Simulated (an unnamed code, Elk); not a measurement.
**SnSe (model structure) sheet: optical absorption**

Wanted: the polarisability per area and the absorbance of a SnSe (model structure) sheet. The structure is a model built here, which may or may not match a known phase. The cell is first relaxed with the unnamed code.

Main program and level: Elk 11.2.3 (patched build); DFT, PBE, all-electron APW+lo, Dirac cores, scalar-relativistic bands, independent-particle optical response without local fields.

**1. The structure**

The cell holds 4 atoms: 2 Sn and 2 Se. Cell: a = 4.692 Å, b = 4.092 Å, c = 29.764 Å, α = 90.0°, β = 90.0°, γ = 90.0°. All Ge replaced by Sn in a single layer of GeSe. Vacuum lies along c. The height across the vacuum is the one that the program set for its solve, not the one typed.

**2. Relaxation**

The structure was built or cut out here, so it is relaxed before any spectrum is computed.

This step: DFT, PBE, plane-wave PAW, default files, scalar-relativistic, relaxation (unnamed code).

input.yaml

```yaml
crystal:
  lattice:
    - [4.692075, 0.0, 0.0]
    - [0.0, 4.092175, 0.0]
    - [0.0, 0.0, 18.78382]
  atoms:
    - { symbol: Sn, position: [0.891, 0.0, 0.57938127] }
    - { symbol: Sn, position: [0.391, 0.5, 0.42061873] }
    - { symbol: Se, position: [0.0, 0.0, 0.43723341] }
    - { symbol: Se, position: [0.5, 0.5, 0.56276659] }
  periodic: [true, true, false]
kpoints:
  mp_grid: { grid: [5, 6, 1] }
scf:
  occupations: { method: fermi_dirac, width: 0.05 }
hamiltonian:
  xc: pbe
output:
  forces: true
  stress: true
relax:
  f_tol: 0.02
  max_steps: 50
  cell: {}
```

On the command line:

```console
$ dft run input.yaml --threads 2 --pin off --max-ram 5120MiB --backend cpu --events-out ev --progress --plain --runs-dir out
```

Numbers of over 12 decimals in the logs are rounded to 6 here.

Log:

```text
Warning: crystal.periodic: the lattice vector that does not repeat stood 0.000° off the slab's normal, 18.784 Å along it as the deck builds it. The run solves the slab on a vector along the normal, 29.764 Å long, with every atom where it was (on the deck's vector they left 15.80 Å outside them, and the widest stretch free of ions among them is 2.36 Å). A fractional position that the run reports is one of the run's ce [...]
crystal.periodic: the lattice vector that does not repeat stood 0.000° off the slab's normal, 18.784 Å along it as the deck builds it. The run solves the slab on a vector along the normal, 29.764 Å long, with every atom where it was (on the deck's vector they left 15.80 Å outside them, and the widest stretch free of ions among them is 2.36 Å). A fractional position that the run reports is one of the run's cell, which [...]
Engine: dft, x86_64-unknown-linux-gnu
Pseudopotentials: kind: paw
Pseudopotential: Sn, paw, valence charge 14, recommended cutoff 420 eV (normal), Sn.paw
Pseudopotential: Se, paw, valence charge 16, recommended cutoff 420 eV (normal), Se.paw
Functional definition: PBE
  parameter kappa = 0.804
  parameter beta = 0.066725
  exchange = pbe_x(kappa = kappa, mu = beta*pi^2/3)
  correlation = pbe_c(beta = beta)
Crystal: 4 atoms, lattice volume = 571.499 Å³
Basis set: ecut = 420 eV, 11193 PW (Γ), exchange–correlation on 64×60×400 points (8 copies of the dense FFT grid, shifted against one another)
Bands: 36, of which v1, the nominal top of the filled ones, is band 30 counted from 1 (29 counted from 0)
Symmetry: 4 space group operations
Space group: Pmn21 (ITA 31), of the structure as read, at distance tolerance 8.3e-5 Å
k-points: 12 of 30 (time reversal used)
Non-local potential: Sn, projectors of the file, l = 0: 2, l = 1: 2, l = 2: 2, l = 3: 2
Non-local potential: Se, projectors of the file, l = 0: 2, l = 1: 2, l = 2: 3, l = 3: 1
PAW form: soft (Blöchl's): semilocal exchange-correlation on the pseudo side does not see the compensation charge
PAW one-centre angular grid: Sn, 590 points (default); XC on 64 Gauss nodes
PAW one-centre angular grid: Se, 590 points (default); XC on 64 Gauss nodes
Initial density: superposition of atomic densities (neutral atoms: chi_scale 0, normalization atom), corrected by the library's trained network
Initial wavefunctions: pseudopotential atomic-orbital guess
Functional: x = pbe(κ = 0.804, μ = 0.219515), c = pbe(β = 0.066725)
SCF iter   1: F=—  HF=-22988.093035 eV  |F-HF|=—  |Δ(HF+E_count)|=         —  Δρ=9.74e-4  dr2=1.21e-2  ethr=1.77e-3  ⟨swp⟩=11.7  Hψ=2309  notcnv=0
preconditioner: auto → Resta (q_TF=auto, 1.874 Å⁻¹)  ε∞=1.7  [insulator: Δε(μ)=1.420 eV  Ē_g=8.339 eV  σ=0.050 eV  W_gap=1.00  n_scr=64 (ndim 8)  ℏωp=6.9 eV  f_vac=0.764  D(μ)=0.00/eV (n_scr^D=0)  ε∞_Penn≈1.7  vacuum switching on, ρ_ref=5.0e-3 e/Å³]
SCF iter   2: F=—  HF=-22988.088371 eV  |F-HF|=—  |Δ(HF+E_count)|=   4.66e-3  Δρ=5.05e-4  dr2=2.74e-3  ethr=2.02e-5  ⟨swp⟩=4.2  Hψ=1179  notcnv=0  defer=12
SCF iter   3: F=—  HF=-22988.088039 eV  |F-HF|=—  |Δ(HF+E_count)|=   3.32e-4  Δρ=2.28e-4  dr2=2.81e-4  ethr=4.56e-6  ⟨swp⟩=2.8  Hψ=719  notcnv=0  defer=12
SCF iter   4: F=—  HF=-22988.088351 eV  |F-HF|=—  |Δ(HF+E_count)|=   3.12e-4  Δρ=6.52e-5  dr2=2.82e-5  ethr=4.68e-7  ⟨swp⟩=2.5  Hψ=692  notcnv=0  defer=12
SCF iter   5: F=—  HF=-22988.088336 eV  |F-HF|=—  |Δ(HF+E_count)|=   1.55e-5  Δρ=1.99e-5  dr2=3.94e-6  ethr=4.70e-8  ⟨swp⟩=2.9  Hψ=725  notcnv=0  defer=12
SCF iter   6: F=—  HF=-22988.088337 eV  |F-HF|=—  |Δ(HF+E_count)|=   1.50e-6  Δρ=5.56e-6  dr2=2.04e-7  ethr=6.57e-9  ⟨swp⟩=3.2  Hψ=825  notcnv=0  defer=12
SCF iter   7: F=-22988.088338 eV  HF=-22988.088338 eV  |F-HF|=3.90e-8  |Δ(HF+E_count)|=   1.30e-7  Δρ=1.84e-6  dr2=2.32e-8  ethr=1.67e-10  ⟨swp⟩=6.9  Hψ=1723  notcnv=0
SCF 1 converged in 7 iterations: F = -22988.088338 eV  dr2 = 2.32e-8
  greatest PAW one-centre occupation: 1.000 electrons in one spin orbital (limit 2), on the Se atom at site 3 (counted from 0), in its partial waves of l = 2
relax step   1: F+E_penalty+E_count = -22988.08833760 eV  Δ(F+E_penalty+E_count) = +0.000e0 eV  max|allowed force component| = 2.218e-1 eV/Å  Δτ_max = 0.0000 Å  P = +0.999 N/m  Ω = 571.499 Å³  fix = [c, alpha, beta]  reactions: c +0.000 N/m  (7 SCF iters, dr2 threshold 1.00e-7 eV, accepted)
Crystal: 4 atoms, lattice volume = 578.113 Å³
Basis set: ecut = 420 eV, 11265 PW (Γ), exchange–correlation on 64×60×400 points (8 copies of the dense FFT grid, shifted against one another)
Initial density: handed on by an earlier stage of this run
Initial wavefunctions: those handed on with the density
iter 1 solved again at ethr=3.65e-5 eV; its pass at ethr=3.10e-3 eV (dr2=2.19e-2 eV) is discarded
SCF iter   1: F=—  HF=-22988.121935 eV  |F-HF|=—  |Δ(HF+E_count)|=         —  Δρ=1.59e-3  dr2=2.14e-2  ethr=3.65e-5  ⟨swp⟩=2.2  Hψ=2462  notcnv=0
preconditioner: auto → Resta (q_TF=auto, 1.870 Å⁻¹)  ε∞=1.7  [insulator: Δε(μ)=1.198 eV  Ē_g=8.192 eV  σ=0.050 eV  W_gap=1.00  n_scr=64 (ndim 8)  ℏωp=6.9 eV  f_vac=0.764  D(μ)=0.00/eV (n_scr^D=0)  ε∞_Penn≈1.7  vacuum switching on, ρ_ref=4.9e-3 e/Å³]
SCF iter   2: F=—  HF=-22988.117675 eV  |F-HF|=—  |Δ(HF+E_count)|=   4.26e-3  Δρ=7.56e-4  dr2=2.98e-3  ethr=3.57e-5  ⟨swp⟩=2.0  Hψ=588  notcnv=0
SCF iter   3: F=—  HF=-22988.117409 eV  |F-HF|=—  |Δ(HF+E_count)|=   2.65e-4  Δρ=2.69e-4  dr2=6.65e-4  ethr=4.96e-6  ⟨swp⟩=3.8  Hψ=879  notcnv=0
SCF iter   4: F=—  HF=-22988.117331 eV  |F-HF|=—  |Δ(HF+E_count)|=   7.82e-5  Δρ=5.95e-5  dr2=2.08e-5  ethr=1.11e-6  ⟨swp⟩=3.3  Hψ=823  notcnv=0
SCF iter   5: F=—  HF=-22988.117381 eV  |F-HF|=—  |Δ(HF+E_count)|=   4.99e-5  Δρ=2.28e-5  dr2=3.00e-6  ethr=3.47e-8  ⟨swp⟩=3.1  Hψ=784  notcnv=0
SCF iter   6: F=—  HF=-22988.117382 eV  |F-HF|=—  |Δ(HF+E_count)|=   1.33e-6  Δρ=7.30e-6  dr2=4.33e-7  ethr=5.00e-9  ⟨swp⟩=2.8  Hψ=727  notcnv=0
SCF iter   7: F=-22988.117383 eV  HF=-22988.117383 eV  |F-HF|=1.65e-8  |Δ(HF+E_count)|=   1.53e-7  Δρ=1.33e-6  dr2=8.55e-9  ethr=6.67e-10  ⟨swp⟩=6.4  Hψ=1634  notcnv=0
SCF 2 converged in 7 iterations: F = -22988.117383 eV  dr2 = 8.55e-9
  greatest PAW one-centre occupation: 1.000 electrons in one spin orbital (limit 2), on the Se atom at site 2 (counted from 0), in its partial waves of l = 2
relax step   2: F+E_penalty+E_count = -22988.11738265 eV  Δ(F+E_penalty+E_count) = -2.905e-2 eV  max|allowed force component| = 1.982e-1 eV/Å  Δτ_max = 0.0892 Å  P = -0.182 N/m  Ω = 578.113 Å³  energy of the carried Pulay correction = -2.054e-4 eV  fix = [c, alpha, beta]  reactions: c +0.000 N/m  (7 SCF iters, dr2 threshold 4.00e-7 eV, accepted)
[...]
SCF iter   3: F=—  HF=-22988.089710 eV  |F-HF|=—  |Δ(HF+E_count)|=   1.09e-4  Δρ=7.11e-4  dr2=2.65e-3  ethr=2.40e-5  ⟨swp⟩=3.2  Hψ=810  notcnv=0
SCF iter   4: F=—  HF=-22988.089864 eV  |F-HF|=—  |Δ(HF+E_count)|=   1.54e-4  Δρ=1.00e-4  dr2=6.04e-5  ethr=4.42e-6  ⟨swp⟩=3.0  Hψ=580  notcnv=0
SCF iter   5: F=—  HF=-22988.089917 eV  |F-HF|=—  |Δ(HF+E_count)|=   5.23e-5  Δρ=4.00e-5  dr2=1.24e-5  ethr=1.01e-7  ⟨swp⟩=3.6  Hψ=970  notcnv=0
SCF iter   6: F=—  HF=-22988.089918 eV  |F-HF|=—  |Δ(HF+E_count)|=   1.34e-6  Δρ=1.25e-5  dr2=8.76e-7  ethr=2.06e-8  ⟨swp⟩=3.3  Hψ=924  notcnv=0
SCF iter   7: F=-22988.089918 eV  HF=-22988.089918 eV  |F-HF|=6.98e-8  |Δ(HF+E_count)|=   3.74e-7  Δρ=2.90e-6  dr2=4.18e-8  ethr=6.67e-10  ⟨swp⟩=6.2  Hψ=1706  notcnv=0
SCF 3 converged in 7 iterations: F = -22988.089918 eV  dr2 = 4.18e-8
relax step   3: F+E_penalty+E_count = -22988.08991833 eV  Δ(F+E_penalty+E_count) = +2.746e-2 eV  max|allowed force component| = 2.064e-1 eV/Å  Δτ_max = 0.1916 Å  P = -0.271 N/m  Ω = 582.044 Å³  energy of the carried Pulay correction = -3.264e-4 eV  fix = [c, alpha, beta]  (7 SCF iters, dr2 threshold 4.00e-7 eV, rejected (line search))
[...]
relax step   4: F+E_penalty+E_count = -22988.13242211 eV  Δ(F+E_penalty+E_count) = -1.504e-2 eV  max|allowed force component| = 3.166e-2 eV/Å  Δτ_max = 0.0604 Å  P = +0.044 N/m  Ω = 578.174 Å³  energy of the carried Pulay correction = -2.073e-4 eV  fix = [c, alpha, beta]  reactions: c +0.000 N/m  (10 SCF iters, accepted)
[...]
relax step   5: F+E_penalty+E_count = -22988.14641906 eV  Δ(F+E_penalty+E_count) = -1.400e-2 eV  max|allowed force component| = 4.202e-2 eV/Å  Δτ_max = 0.0464 Å  P = +0.076 N/m  Ω = 571.177 Å³  energy of the carried Pulay correction = +1.005e-5 eV  fix = [c, alpha, beta]  reactions: c +0.000 N/m  (6 SCF iters, dr2 threshold 1.72e-7 eV, accepted)
[...]
relax step   6: F+E_penalty+E_count = -22988.15292686 eV  Δ(F+E_penalty+E_count) = -6.508e-3 eV  max|allowed force component| = 4.293e-2 eV/Å  Δτ_max = 0.0530 Å  P = +0.252 N/m  Ω = 560.090 Å³  energy of the carried Pulay correction = +3.600e-4 eV  fix = [c, alpha, beta]  reactions: c +0.000 N/m  (7 SCF iters, dr2 threshold 1.19e-7 eV, accepted)
[...]
relax step   7: F+E_penalty+E_count = -22988.15447560 eV  Δ(F+E_penalty+E_count) = -1.549e-3 eV  max|allowed force component| = 7.956e-3 eV/Å  Δτ_max = 0.0144 Å  P = -0.066 N/m  Ω = 564.168 Å³  energy of the carried Pulay correction = +2.305e-4 eV  fix = [c, alpha, beta]  reactions: c +0.000 N/m  (5 SCF iters, dr2 threshold 1.44e-7 eV, accepted)
[...]
relax step   8: F+E_penalty+E_count = -22988.15464406 eV  Δ(F+E_penalty+E_count) = -1.685e-4 eV  max|allowed force component| = 1.995e-3 eV/Å  Δτ_max = 0.0055 Å  P = +0.002 N/m  Ω = 563.585 Å³  energy of the carried Pulay correction = +2.490e-4 eV  fix = [c, alpha, beta]  reactions: c +0.000 N/m  (5 SCF iters, dr2 threshold 9.85e-9 eV, accepted)
Basis set: ecut = 420 eV, 11067 PW (Γ), exchange–correlation on 60×60×400 points (8 copies of the dense FFT grid, shifted against one another)
Initial wavefunctions: pseudopotential atomic-orbital guess (no wavefunctions were taken with the density)
iter 1 solved again at ethr=6.80e-7 eV; its pass at ethr=3.10e-3 eV (dr2=4.08e-4 eV) is discarded
SCF iter   1: F=—  HF=-22988.144684 eV  |F-HF|=—  |Δ(HF+E_count)|=         —  Δρ=2.04e-4  dr2=5.79e-6  ethr=6.80e-7  ⟨swp⟩=5.8  Hψ=3866  notcnv=0
preconditioner: auto → Resta (q_TF=auto, 1.878 Å⁻¹)  ε∞=1.7  [insulator: Δε(μ)=1.000 eV  Ē_g=8.270 eV  σ=0.050 eV  W_gap=1.00  n_scr=60 (ndim 8)  ℏωp=7.0 eV  f_vac=0.767  D(μ)=0.00/eV (n_scr^D=0)  ε∞_Penn≈1.7  vacuum switching on, ρ_ref=5.0e-3 e/Å³]
SCF iter   2: F=—  HF=-22988.151313 eV  |F-HF|=—  |Δ(HF+E_count)|=   6.63e-3  Δρ=1.02e-4  dr2=1.47e-6  ethr=9.65e-9  ⟨swp⟩=3.6  Hψ=785  notcnv=0  defer=1
SCF iter   3: F=—  HF=-22988.154475 eV  |F-HF|=—  |Δ(HF+E_count)|=   3.16e-3  Δρ=1.30e-5  dr2=2.63e-7  ethr=2.44e-9  ⟨swp⟩=3.1  Hψ=642  notcnv=0  defer=1
SCF iter   4: F=—  HF=-22988.154580 eV  |F-HF|=—  |Δ(HF+E_count)|=   1.06e-4  Δρ=2.21e-6  dr2=7.52e-9  ethr=4.38e-10  ⟨swp⟩=4.0  Hψ=880  notcnv=0  defer=1
SCF iter   5: F=—  HF=-22988.154587 eV  |F-HF|=—  |Δ(HF+E_count)|=   7.12e-6  Δρ=3.84e-7  dr2=1.28e-9  ethr=1.25e-11  ⟨swp⟩=3.1  Hψ=782  notcnv=0  defer=1
SCF iter   6: F=—  HF=-22988.154588 eV  |F-HF|=—  |Δ(HF+E_count)|=   1.96e-7  Δρ=1.98e-7  dr2=3.36e-10  ethr=2.13e-12  ⟨swp⟩=3.0  Hψ=729  notcnv=0  defer=1
SCF iter   7: F=-22988.154588 eV  HF=-22988.154588 eV  |F-HF|=1.86e-9  |Δ(HF+E_count)|=   2.50e-8  Δρ=4.36e-8  dr2=1.84e-11  ethr=1.00e-12  ⟨swp⟩=8.1  Hψ=2754  notcnv=0
SCF 9 converged in 7 iterations: F = -22988.154588 eV  dr2 = 1.84e-11
relax step   9: F+E_penalty+E_count = -22988.15458763 eV  Δ(F+E_penalty+E_count) = +5.643e-5 eV  max|allowed force component| = 1.958e-3 eV/Å  Δτ_max = 0.0000 Å  P = -0.001 N/m  Ω = 563.585 Å³  fix = [c, alpha, beta]  reactions: c +0.000 N/m  stress off target by 5.84e-3 N/m on what of the cell is left free  SCF on the basis re-selected at this cell (its energy is not comparable with the rows above)  (7 SCF iters)
basis re-selected at this cell: Δ(F+E_penalty+E_count) = +5.643e-5 eV, ΔP = -0.003 N/m vs the last step (what re-selecting the basis moved, of the pressure what is left beyond the Pulay correction that the steps carried, after the strain that the cell walked since its last selection, with what the two solves' SCF thresholds leave and, on support functions, any second-order correction that the steps lacked; it is no measure of the basis error at this ecutwfc). The dense FFT grid was sized anew with the basis: this SCF ran on 30×30×200 points, the steps before it on 32×30×200, so part of this shift can come from that change (see relax.cell in the input reference). [rest of the remark cut]
SCF converged after 7 iterations
Free energy (F): -22988.154588 eV
Harris-Foulkes:  -22988.154588 eV  (|F-HF|=1.86e-9)
Internal energy: -22988.154581 eV  (E = F + TS)
E sigma→0 (E₀):  -22988.154584 eV
Entropy (-TS):   -0.000007 eV (-0.002 meV/atom)
Fermi energy:    -3.871337 eV
--- Per-component energies (eV) ---
  E_band       = -1735.519672
  E_kinetic    = 605.781059
  E_local      = -106421.435106  (includes V_loc(G=0)·N_el)
  E_nonlocal   = -1257.187211
  E_hartree    = 52993.728901
  E_xc         = -973.938739
  E_vxc        = -387.959939  (∫ρ·V_xc dr)
  E_paw        = -12088.754372  (= ΣΔE_a)
  E_vpaw       = -262.175724  (= ΣTr[D̂ρ^β])
  E_aug_tail   = -0.001199  (compensation charges beyond the density's cutoff)
  E_ewald      = 44153.652087
  E_smearing   = -0.000007  (= −TS)
  E_closure    = 0.000000  (closes the sum)
  Σ components = -22988.154588   (vs F -22988.154588, Δ=0.00e0)
--- Forces (eV/Å), atoms counted from 1 ---
  atom   1  Sn    -0.00030648    -0.00000000     0.00070282
  atom   2  Sn    -0.00030648    -0.00000000    -0.00070282
  atom   3  Se     0.00030653     0.00000000    -0.00195848
  atom   4  Se     0.00030653     0.00000000     0.00195848
  max |Σ_I F_I| component: 1.11e-7 eV/Å
--- 2D stress c σ (N/m, compression-positive) ---
        0.004045       0.000000       0.000000
        0.000000      -0.005835       0.000000
        0.000000       0.000000       0.000000
  P = ½ c Tr σ = -0.0009 N/m
--- Relaxed structure (8 steps of the walk, 7 accepted, 1 SCFs on fresh bases) ---
  F+E_penalty+E_count = -22988.15458763 eV   max|allowed force component| = 1.958e-3 eV/Å   (the final SCF, on the basis selected at the relaxed cell)
  cell:  # Å, volume = 563.5847 Å³
    - [4.414622, 0.0, 0.0]
    - [0.0, 4.289133, 0.0]
    - [0.0, 0.0, 29.764334]
  atoms:
    - { symbol: Sn, position: [0.916634, 0, 0.361833] }
    - { symbol: Sn, position: [0.416634, 0.500000, 0.269252] }
    - { symbol: Se, position: [-0.025634, 0, 0.270605] }
    - { symbol: Se, position: [0.474366, 0.500000, 0.360480] }
```

Elapsed: 44 s, on 2 threads of Intel Xeon 6975P-C (Granite Rapids), shared host; peak memory 0.81 GiB; 86 s of CPU time.

With the open boundary the program solves in a cell lengthened to 29.8 Å along the normal; volumes below are of that cell.

Step by step:

| step | energy less that of the first step (eV) | largest force component (eV/Å) | volume (Å³) |
| --- | --- | --- | --- |
| 1 | 0.0000 | 0.2218 | 571.50 |
| 2 | -0.0290 | 0.1982 | 578.11 |
| 3 | -0.0016 | 0.2064 | 582.04 |
| 4 | -0.0441 | 0.0317 | 578.17 |
| 5 | -0.0581 | 0.0420 | 571.18 |
| 6 | -0.0646 | 0.0429 | 560.09 |
| 7 | -0.0661 | 0.0080 | 564.17 |
| 8 | -0.0663 | 0.0020 | 563.58 |
| 9* | -0.0662 | 0.0020 | 563.58 |

Relaxation steps marked * repeat the geometry before them on a plane-wave basis chosen anew for their cell, so energy and pressure can jump there. Relaxation step 3 was tried and not accepted.

Forces are held to the 4 operations that the run works with; a distortion that breaks them can't arise in this run.

| cell as run | before | after | change |
| --- | --- | --- | --- |
| a (Å) | 4.692 | 4.415 | -5.9 % |
| b (Å) | 4.092 | 4.289 | +4.8 % |

The atoms that moved most (Å, along periodic axes as changes of fractional coordinates times the final cell, across vacuum about the mean position):

| atom | dx | dy | dz | length |
| --- | --- | --- | --- | --- |
| Se3 | -0.113 | 0.000 | -0.159 | 0.195 |
| Se4 | -0.113 | 0.000 | 0.159 | 0.195 |
| Sn2 | 0.113 | 0.000 | 0.113 | 0.160 |
| Sn1 | 0.113 | 0.000 | -0.113 | 0.160 |

The relaxation ends with a largest force component of 0.0020 eV/Å.

(Continued in part 2 of 2.)

[Machine, clock and banner lines and Python warnings are left out of the logs.]

[Logs are printed without paths, hosts, clocks, repeated set-up lines and the standing remarks that a program may print on its own settings, such as how far it seeks lower states.]

[Hosts, paths, dates, database ids (printed as entryN), source tags and the programs' standing remarks are cut or masked in the printed files.]
